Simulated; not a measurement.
Computed results, one entry a study.

### CsH (Pm-3m): from the cell to its phonons

Symmetry: Pm-3m, No. 221, cubic system. Conventional cell: a = 3.639 Å, b = 3.639 Å, c = 3.639 Å, α = 90.00°, β = 90.00°, γ = 90.00°. Nearest to Cs lie 8 H at 3.15 Å. Nearest to H lie 8 Cs at 3.15 Å. Farther neighbours are not listed.

```xyz
2
Lattice="3.6386 0.0000 0.0000 0.0000 3.6386 0.0000 0.0000 0.0000 3.6386" Properties=species:S:1:pos:R:3 pbc="T T T"
Cs    0.0000    0.0000    0.0000
H     1.8193    1.8193    1.8193
```

| Property | Result |
| --- | --- |
| method | DFT LDA, scalar-relativistic, plane waves, PAW |
| program | unnamed code |
| settings of one run | cutoff 420 eV, 8×8×8 k-mesh, 4×4×4 q-mesh, fixed occupations |
| cost | 6 runs, 52 s in all on 4 threads of Intel Xeon 6975P-C (Granite Rapids), shared host (the runs of this entry) |
| notes | Spin-orbit coupling is left out, which can matter for the heavy elements here. With the macroscopic field of the longitudinal modes the top of the zone-centre spectrum lies at 709 cm⁻¹, against 416 cm⁻¹ without it. With the field response the log warns that the k mesh is coarse for the force constants too, so the frequencies may not be converged. These are harmonic frequencies at zero temperature: anharmonic shifts, linewidths and thermal expansion are left out. |
| space group after relaxation (within 0.01 Å) | Pm-3m |
| volume per atom | 24.1 Å³ |
| gap on the k-mesh | 2.42 eV |
| highest optical mode at the zone centre (no LO-TO term) | 416 cm⁻¹ |
| top of the zone-centre spectrum with the field | 709 cm⁻¹ |
| lowest optical zone-centre mode | 416 cm⁻¹ |
| mean high-frequency dielectric constant | 4.20 |
| mean static dielectric constant | 12.2 |
| largest Born charge (third of the trace) | 1.16 e |
| lowest mode on the q mesh (acoustic modes at Γ apart) | 26.1 cm⁻¹ |
| highest frequency on the path or at a solved wavevector | 722 cm⁻¹ |
| zero-point energy per atom | 54.8 meV |
| heat capacity at 300 K | 19.9 J/(mol atoms K) |
| vibrational entropy at 300 K | 32.4 J/(mol atoms K) |
| Debye temperature (second moment) | 705 K |
| imaginary modes on the 4×4×4 q mesh | none |

The structure is a minimum as far as tested: no mode is imaginary at the 10 irreducible wavevectors of the 4×4×4 mesh, and the softest away from the acoustic zeros lies at 26 cm⁻¹. Without the field, the optical modes at Γ form one degenerate level at 416 cm⁻¹.

[Logs are printed without paths, hosts, clocks, repeated set-up lines and the standing remarks that a program may print on its own settings, such as how far it seeks lower states.]

[Hosts, paths, dates, database ids (printed as entryN), source tags and the programs' standing remarks are cut or masked in the printed files.]
